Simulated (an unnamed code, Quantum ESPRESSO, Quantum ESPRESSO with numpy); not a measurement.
# Quantum ESPRESSO and the unnamed code on the carriers of AlP

Aim: do two plane-wave programs agree on the gap, masses and deformation potentials of AlP?

Program: Quantum ESPRESSO 7.5 and the unnamed code. Level of theory: DFT LDA, scalar-relativistic, plane waves, GBRV ultrasoft pseudopotentials, in the first sound run; inputs show where later runs differ. Results are calculated unless marked as measured.

This is a report of a sequence of runs, with most program output left out.

The database entry behind the starting cell differs from later determinations by our own check (0.1 to 0.3 % short, probably kX units), so it need not match the best structure at ambient conditions.

## Step 1: The structure

It takes space group F-43m (No. 216, cubic). Conventional cell: a = 5.451 Å, b = 5.451 Å, c = 5.451 Å, α = 90.00°, β = 90.00°, γ = 90.00°. Al has 4 P at 2.36 Å nearest. P has 4 Al at 2.36 Å nearest. Farther neighbours are not listed.

## Step 2: Ground state, Quantum ESPRESSO

The self-consistent density of the unstrained cell, on which its band runs build.

Contents of scf.in:

```
&control
   calculation = 'scf'
   prefix = 'x'
   outdir = './tmp'
   pseudo_dir = './pseudo'
   tprnfor = .true.
   tstress = .true.
/
&system
   ibrav = 0
   nat = 2
   ntyp = 2
   ecutwfc = 40.0
   ecutrho = 240.0
   occupations = 'fixed'
   nbnd = 6
/
&electrons
   conv_thr = 1.0d-12
   mixing_beta = 0.7
   electron_maxstep = 100
/
ATOMIC_SPECIES
 Al     26.9815  Al.upf
 P      30.9738  P.upf
CELL_PARAMETERS angstrom
     0.000000000    2.725500000    2.725500000
     2.725500000    0.000000000    2.725500000
     2.725500000    2.725500000    0.000000000
ATOMIC_POSITIONS crystal
 Al     0.000000000   0.000000000   0.000000000
 P      0.250000000   0.250000000   0.250000000
K_POINTS automatic
 8 8 8 0 0 0
```

The run is started by

```bash
OMP_NUM_THREADS=1 mpirun -n 4 pw.x -nk 4 -in scf.in > scf.out
```

This step gave:

* free energy: -303.3151 eV
* energy per atom: -151.6575 eV
* volume per atom: 20.25 Å³
* pressure: -0.9020 GPa
* gap on the ground-state mesh: 1.434 eV

At this level the gap is 1.43 eV on the k-mesh of the self-consistent run, which can miss the band edges.

## Step 3: Bands over the whole zone, Quantum ESPRESSO

Transport needs the bands over the whole zone. They are solved at fixed density on 20×20×20 points, with empty bands.

Contents of nscf.in:

```
&control
  verbosity = 'high'
   calculation = 'nscf'
   prefix = 'x'
   outdir = './tmp'
   pseudo_dir = './pseudo'
/
&system
  nbnd = 12
   ibrav = 0
   nat = 2
   ntyp = 2
   ecutwfc = 40.0
   ecutrho = 240.0
   occupations = 'fixed'
/
&electrons
  diago_full_acc = .true.
  diago_thr_init = 1.0d-9
   conv_thr = 1.0d-12
   mixing_beta = 0.7
   electron_maxstep = 100
/
ATOMIC_SPECIES
 Al     26.9815  Al.upf
 P      30.9738  P.upf
CELL_PARAMETERS angstrom
     0.000000000    2.725500000    2.725500000
     2.725500000    0.000000000    2.725500000
     2.725500000    2.725500000    0.000000000
ATOMIC_POSITIONS crystal
 Al     0.000000000   0.000000000   0.000000000
 P      0.250000000   0.250000000   0.250000000
K_POINTS automatic
 20 20 20 0 0 0
```

The run is started by

```bash
OMP_NUM_THREADS=1 mpirun -n 4 pw.x -nk 4 -in nscf.in > nscf.out
```

Numbers from this step:

| Quantity | Value |
| --- | --- |
| gap on the band mesh | 1.434 eV |

## Step 4: Effective masses, Quantum ESPRESSO

The curvature is taken from levels at small steps around each extremum, in 13 directions and at two step lengths.

bands.in, as its differences from nscf.in of step 3:

```diff
@@ -2,3 +2,3 @@
   verbosity = 'high'
-   calculation = 'nscf'
+   calculation = 'bands'
    prefix = 'x'
@@ -33,3 +33,12 @@
  P      0.250000000   0.250000000   0.250000000
-K_POINTS automatic
- 20 20 20 0 0 0
+K_POINTS crystal
+ 106
+   0.000000000 -0.500000000 -0.500000000 1
+   0.000000000 -0.482648928 -0.482648928 1
+   0.017351072 -0.500000000 -0.482648928 1
+   0.017351072 -0.482648928 -0.500000000 1
+   0.012269061 -0.487730939 -0.475461879 1
+  -0.012269061 -0.487730939 -0.500000000 1
+   0.012269061 -0.475461879 -0.487730939 1
+  -0.012269061 -0.500000000 -0.487730939 1
+      [... 98 more points cut here ...]
```

The run is started by

```bash
OMP_NUM_THREADS=1 mpirun -n 4 pw.x -nk 4 -in bands.in > bands.out
```

This step gave:

```
gap                             : 1.434 eV
least direct gap at the extrema : 3.111 eV
```

Principal masses from central differences at 0.008 and 0.03 1/Å; none where several bands meet, where no mass tensor could be fitted or where the gap at the point is too small for a parabola; 0.04 and 0.08 1/Å away from Γ, extrapolated to zero step, since the plane-wave count jumps with k. Band extrema:

```tsv
band	point	k1	k2	k3	valleys in the zone	degeneracy	E - E_VBM (eV)	direct gap there (eV)	m1 (m_e)	m2 (m_e)	m3 (m_e)	DOS mass of one valley (m_e)	conductivity mass (m_e)	non-parabolicity (1/eV)
conduction	X	0	-0.5	-0.5	3	1	1.434	3.584	0.242	0.242	0.793	0.36	0.315	-
valence	Γ	0	0	0	1	3	0	3.111	-	-	-	-	-	-
```

Cartesian directions of the cell. Directional masses, by row:

```tsv
band	point	branch from the edge	offset from the edge (eV)	m along 100 (m_e)	m along 010 (m_e)	m along 001 (m_e)	m along 110 (m_e)	m along 101 (m_e)	m along 011 (m_e)	m along 111 (m_e)
conduction	X	1	0	0.794	0.242	0.242	0.371	0.371	0.243	0.315
valence	Γ	1	0	0.533	0.533	0.533	6.42	6.42	6.42	1.37
valence	Γ	2	0	0.533	0.533	0.533	0.533	0.533	0.533	1.37
valence	Γ	3	0	0.193	0.193	0.193	0.145	0.145	0.145	0.134
```

The refined gap is 1.434 eV, within a few meV of the value on the ground-state mesh. The valence top is threefold here, which spin–orbit coupling would split.

## Step 5: Transport from the interpolated bands, Quantum ESPRESSO

The bands are interpolated by star functions and summed on a fine mesh. With rigid bands and one relaxation time τ, the Seebeck coefficient is free of τ and the conductivities scale with it.

This step: DFT LDA, scalar-relativistic, plane waves, GBRV ultrasoft pseudopotentials (Quantum ESPRESSO with numpy post-processing).

Numbers from this step:

* hole density-of-states mass at 300 K: 2.27 m_e, all valleys
* electron density-of-states mass at 300 K: 0.771 m_e, all valleys; rough where light
* gap used: 1.434 eV

Mean of the diagonal. Table of Seebeck coefficient by n-type doping:

```tsv
n-type doping (cm^-3)	300 K (μV/K)	600 K (μV/K)	900 K (μV/K)
1.0e17	-655	-747	-755
1.0e18	-457	-549	-607
3.0e18	-363	-455	-513
1.0e19	-262	-352	-410
3.0e19	-176	-261	-317
1.0e20	-98.5	-169	-221
3.0e20	-53.1	-102	-144
1.0e21	-28.5	-56.9	-84.6
```

Mean of the diagonal. Seebeck coefficient against p-type doping:

```tsv
p-type doping (cm^-3)	300 K (μV/K)	600 K (μV/K)	900 K (μV/K)
1.0e17	801	882	814
1.0e18	603	683	733
3.0e18	508	589	640
1.0e19	405	485	536
3.0e19	311	391	442
1.0e20	210	289	340
3.0e20	125	200	248
1.0e21	63	116	157
```

Settings: bands on 20×20×20 points, 1607 star functions (5 a point), sums on 120×120×120; no shift of the gap.

## Step 6: Deformation potentials, Quantum ESPRESSO

Levels of different cells share no zero. Differences between bands need none; single edges are taken against the potential at the nuclei.

Numbers from this step:

```
bulk modulus                            : 86.7 GPa
conduction volume potential             : 3.962 eV, from the electrostatic potential at the nuclei
valence volume potential                : 2.063 eV, from the electrostatic potential at the nuclei
C11                                     : 129.8 GPa
C12                                     : 64.9 GPa
C44                                     : 61.7 GPa
shear deformation potential b           : -1.593 eV (Bir-Pikus, valence band at Γ)
shear deformation potential d           : -4.789 eV (Bir-Pikus, valence band at Γ)
Ξu of the X valleys                     : 5.305 eV, Herring-Vogt Xi_u of that conduction valley
effective acoustic potentials           : 5.45, 6.87 eV, electrons and holes, as the scattering model takes them: the volume part, with a shear part where a uniaxial potential or b and d were obtained; below cubic symmetry the r.m.s. over the strain directions that were run, each counted once
volume deformation potential of the gap : 1.9 eV, dE_gap/dlnV
pressure coefficient of the gap         : -21.9 meV/GPa
```

Central differences at +-0.01; hydro per unit volume strain; trig: xy = yz = xz; mean over a degenerate set; potential at the nuclei: smooth potential under a Gaussian of 0.2 Å, mean over atoms; neither reference gives absolute potentials. Deformation, by row:

```tsv
strain	band	point	kx (Å⁻¹)	ky (Å⁻¹)	kz (Å⁻¹)	dE/d(strain), from the electrostatic potential at the nuclei (eV)	the same from the deepest semicore band (eV)	lowest branch less the mean (eV)	highest branch less the mean (eV)
hydro	conduction	X	-1.153	0	0	3.962	-	-	-
hydro	valence	Γ	0	0	0	2.063	-	0	0
zz	conduction	X	-1.153	0	0	2.192	-	-	-
zz	conduction	X	0	0	-1.153	7.497	-	-	-
zz	valence	Γ	0	0	0	2.063	-	-3.186	1.593
trig	conduction	X	-1.153	0	0	0.065	-	-	-
trig	valence	Γ	0	0	0	-0.002	-	-16.59	8.294
```

One per cent more volume, by uniform scaling, moves the gap of 1.43 eV by +19 meV.

## Step 7: Zone-centre phonons and dielectric response, Quantum ESPRESSO

Polar scattering is set by the two dielectric constants and the longitudinal optical modes, which linear response at the zone centre gives.

This step: DFT LDA, scalar-relativistic, plane waves, GBRV ultrasoft pseudopotentials (Quantum ESPRESSO 7.5).

Contents of ph.in:

```
phonons
&inputph
   prefix = 'x'
   outdir = './tmp'
   fildyn = 'g.dyn'
   tr2_ph = 1.0d-16
   epsil = .true.
/
0.000000000 0.000000000 0.000000000
```

scf.in is that of step 2.

The run is started by

```bash
OMP_NUM_THREADS=1 mpirun -n 4 ph.x -nk 4 -in ph.in > ph.out
```

This step gave:

```
Γ frequencies : -9.28, -9.28, -9.28, 436.0, 436.0, 436.0 cm⁻¹ (negative: imaginary), no sum rule, no LO-TO term
Γ symmetry    : T_2 G_15 P_4 I+R, T_2 G_15 P_4 I+R, T_2 G_15 P_4 I+R, T_2 G_15 P_4 I+R, T_2 G_15 P_4 I+R, T_2 G_15 P_4 I+R
```

ε∞:

```
8.65 0.00 0.00
0.00 8.65 0.00
0.00 0.00 8.65
```

Born charge (rows field, columns displacement), before the sum rule (e), principal values of the symmetric part by kind of site:

```tsv
atom	atoms with these values	low	middle	high	mean
Al1	1	2.21	2.21	2.21	2.21
P2	1	-2.26	-2.26	-2.26	-2.26
```

In full for Al1:

```
2.21 0.00 0.00
0.00 2.21 0.00
0.00 0.00 2.21
```

Normalised displacements of the dynamical-matrix file; no sum rule. Modes at Γ, with each element's share of the kinetic energy (negative means imaginary):

```tsv
mode	frequency (cm⁻¹)	symmetry	Al %	P %
1	-9.3	T_2 G_15 P_4 I+R	47	53
2	-9.3	T_2 G_15 P_4 I+R	47	53
3	-9.3	T_2 G_15 P_4 I+R	47	53
4	436.0	T_2 G_15 P_4 I+R	53	47
5	436.0	T_2 G_15 P_4 I+R	53	47
6	436.0	T_2 G_15 P_4 I+R	53	47
```

Displacements in mode 4 (436.0 cm⁻¹), the largest set to 1:
```
Al1 -1.00 -0.31  0.19
P2   0.87  0.27 -0.17
```

The three lowest modes stand at up to 9 cm⁻¹ in size, where pure translations would give zero. The sum of the Born charges reaches 0.05 e in its largest component instead of zero, a small numerical miss.

## Step 8: Modes, infrared intensities and the static constant, Quantum ESPRESSO

The dynamical matrix is diagonalised with the sum rule, and the modes' dipoles give the ionic part of the static constant.

Contents of dynmat.in:

```
&input
   fildyn = 'g.dyn'
   asr = 'simple'
   fileig = 'dynmat.eig'
   lperm = .true.
/
```

The run is started by

```bash
dynmat.x -in dynmat.in > dynmat.out
```

Numbers from this step:

```
frequencies : 0, 0, 0, 436.1, 436.1, 436.1 cm⁻¹
```

Unit eigenvectors of the mass-weighted matrix after the sum rule; no LO-TO term. Modes at Γ, with each element's share of the kinetic energy:

```tsv
mode	frequency (cm⁻¹)	symmetry	Al %	P %
1	0.0	T_2 G_15 P_4 I+R	47	53
2	0.0	T_2 G_15 P_4 I+R	47	53
3	0.0	T_2 G_15 P_4 I+R	47	53
4	436.1	T_2 G_15 P_4 I+R	53	47
5	436.1	T_2 G_15 P_4 I+R	53	47
6	436.1	T_2 G_15 P_4 I+R	53	47
```

Each mode apart, no LO-TO term. Lines of the infrared spectrum (strongest = 100):

```tsv
position (cm⁻¹)	lines merged	label	IR intensity, relative
436	3	T_2 G_15 P_4 I+R	100
```

ε₀ (ions relaxed, fixed cell):

```
10.85  0.00  0.00
 0.00 10.85  0.00
 0.00  0.00 10.85
```

The highest mode in this list at Γ, 436.1 cm⁻¹, has its largest share on Al (53 % of the kinetic energy). The infrared spectrum is led by the line at 436 cm⁻¹ (T_2 G_15 P_4 I+R).

## Step 9: Bands over the whole zone, the unnamed code

This step: DFT LDA, scalar-relativistic, plane waves, PAW; PAW set soft_1 (unnamed code).

Contents of input.yaml:

```yaml
crystal:
  lattice:
    - [0.0, 2.7255, 2.7255]
    - [2.7255, 0.0, 2.7255]
    - [2.7255, 2.7255, 0.0]
  atoms:
    - { symbol: Al, position: [0.0, 0.0, 0.0] }
    - { symbol: P, position: [0.25, 0.25, 0.25] }
kpoints:
  mp_grid: { grid: [8, 8, 8] }
  band_path:
    path:
      - [[0.0, 0.0, 0.0], [-0.5, -0.5, 0.0], [-0.375, -0.375, 0.25]]
      - [[-0.375, 0.0, 0.375], [0.0, 0.0, 0.0], [0.0, 0.0, 0.5], [-0.5, -0.25, 0.25], [-0.5, -0.5, 0.0]]
    npoints: 8
hamiltonian:
  xc: lda
  pseudopotentials: { kind: paw, paw: { folder: soft_1 }, xc_functional: pbe }
scf:
  occupations: { method: gaussian, width: 0.01 }
  n_extra_bands: 8
output:
  eigenvalues: true
  boltztrap: { nscf_kmesh: [20, 20, 20] }
checkpoint:
  read: start.run
  write: ck
  compress: false
  write_wavefunctions: false
  write_every: 100000
```

The run is started by

```bash
dft run input.yaml --threads 4 --pin off --max-ram 9216MiB --backend cpu --events-out ev --progress --plain --runs-dir out
```

Wall time 1.5 s (4 threads); peak memory 0.45 GiB; 5.3 s of CPU time.

Numbers from this step:

```yaml
free_energy: -1240.0391 eV
energy_per_atom: -620.0196 eV
volume_per_atom: 20.25 Å³/atom
gap_on_the_ground_state_mesh: 1.437 eV
direct_gap_on_the_ground_state_mesh: 3.145 eV
```

The electronic bands at the labelled points (eV, zero at the Fermi level of the run; v1 is the highest filled band, c1 the lowest empty one):

```tsv
point	v3	v2	v1	c1	c2	c3	c4
Γ	-0.72	-0.72	-0.72	2.43	3.76	3.76	3.76
halfway	-3.65	-2.02	-2.02	2.02	3.25	6.28	6.28
X	-6.09	-2.84	-2.84	0.72	1.61	10.20	10.20
halfway	-6.00	-3.44	-2.75	1.10	2.36	9.14	9.47
U	-5.80	-4.20	-2.47	1.58	4.29	7.66	7.91
jump to K	-5.80	-4.20	-2.47	1.58	4.29	7.66	7.91
halfway	-4.19	-2.69	-1.14	3.48	4.42	4.70	5.36
Γ	-0.72	-0.72	-0.72	2.43	3.76	3.76	3.76
halfway	-3.94	-1.17	-1.17	2.48	4.35	4.35	6.09
L	-6.32	-1.49	-1.49	1.96	4.01	4.01	7.37
halfway	-5.95	-3.36	-2.22	3.13	3.70	6.09	6.88
W	-5.69	-3.94	-3.58	3.50	5.14	5.29	5.55
halfway	-5.92	-3.41	-3.26	1.81	2.75	7.82	8.20
X	-6.09	-2.84	-2.84	0.72	1.61	10.20	10.20
```

On this path the gap is indirect, 1.44 eV, with the valence top at Γ and the conduction bottom at X. The least direct gap is 3.15 eV.

## Step 10: Effective masses, the unnamed code

input.yaml, the sections that differ from step 9:

```yaml
kpoints:
  mp_grid: { grid: [8, 8, 8] }
output:
  eigenvalues: true
  eigenstates:
    kpoints:
      - [0.0, -0.5, -0.5]
      - [0.0, -0.496529786, -0.496529786]
      - [0.003470214, -0.5, -0.496529786]
      - [0.003470214, -0.496529786, -0.5]
      - [0.002453812, -0.497546188, -0.495092376]
      - [-0.002453812, -0.497546188, -0.5]
      - [0.002453812, -0.495092376, -0.497546188]
      - [-0.002453812, -0.5, -0.497546188]
      [... 98 more points cut here ...]
# crystal, hamiltonian, scf, checkpoint: as in step 9
```

Run time: 0.77 s. Hardware: 4 threads; peak memory 0.42 GiB.

This step gave:

```
gap                             : 1.437 eV
least direct gap at the extrema : 3.145 eV
```

Principal masses from central differences at 0.008 and 0.03 1/Å; none where several bands meet, where no mass tensor could be fitted or where the gap at the point is too small for a parabola. Band extrema:

```tsv
band	point	k1	k2	k3	valleys in the zone	degeneracy	E - E_VBM (eV)	direct gap there (eV)	m1 (m_e)	m2 (m_e)	m3 (m_e)	DOS mass of one valley (m_e)	conductivity mass (m_e)	non-parabolicity (1/eV)
conduction	X	0	-0.5	-0.5	3	1	1.437	3.561	0.243	0.243	0.78	0.358	0.315	-
valence	Γ	0	0	0	1	3	0	3.145	-	-	-	-	-	-
```

Cartesian directions of the cell. Directional masses, by row:

```tsv
band	point	branch from the edge	offset from the edge (eV)	m along 100 (m_e)	m along 010 (m_e)	m along 001 (m_e)	m along 110 (m_e)	m along 101 (m_e)	m along 011 (m_e)	m along 111 (m_e)
conduction	X	1	0	0.78	0.243	0.243	0.37	0.37	0.243	0.315
valence	Γ	1	0	0.525	0.525	0.525	6.41	6.41	6.41	1.39
valence	Γ	2	0	0.525	0.525	0.525	0.531	0.531	0.531	1.39
valence	Γ	3	0	0.19	0.19	0.19	0.144	0.144	0.144	0.133
```

The refined gap is 1.437 eV, within a few meV of the value on the ground-state mesh. The valence top is threefold here, which spin–orbit coupling would split.

[end of part 1 of 2]

[Launcher and loader lines and one remark on files are left out of these logs.]

[Logs are printed without paths, hosts, clocks, repeated set-up lines and the standing remarks that a program may print on its own settings, such as how far it seeks lower states.]

[Hosts, paths, dates, database ids (printed as entryN), source tags and the programs' standing remarks are cut or masked in the printed files.]
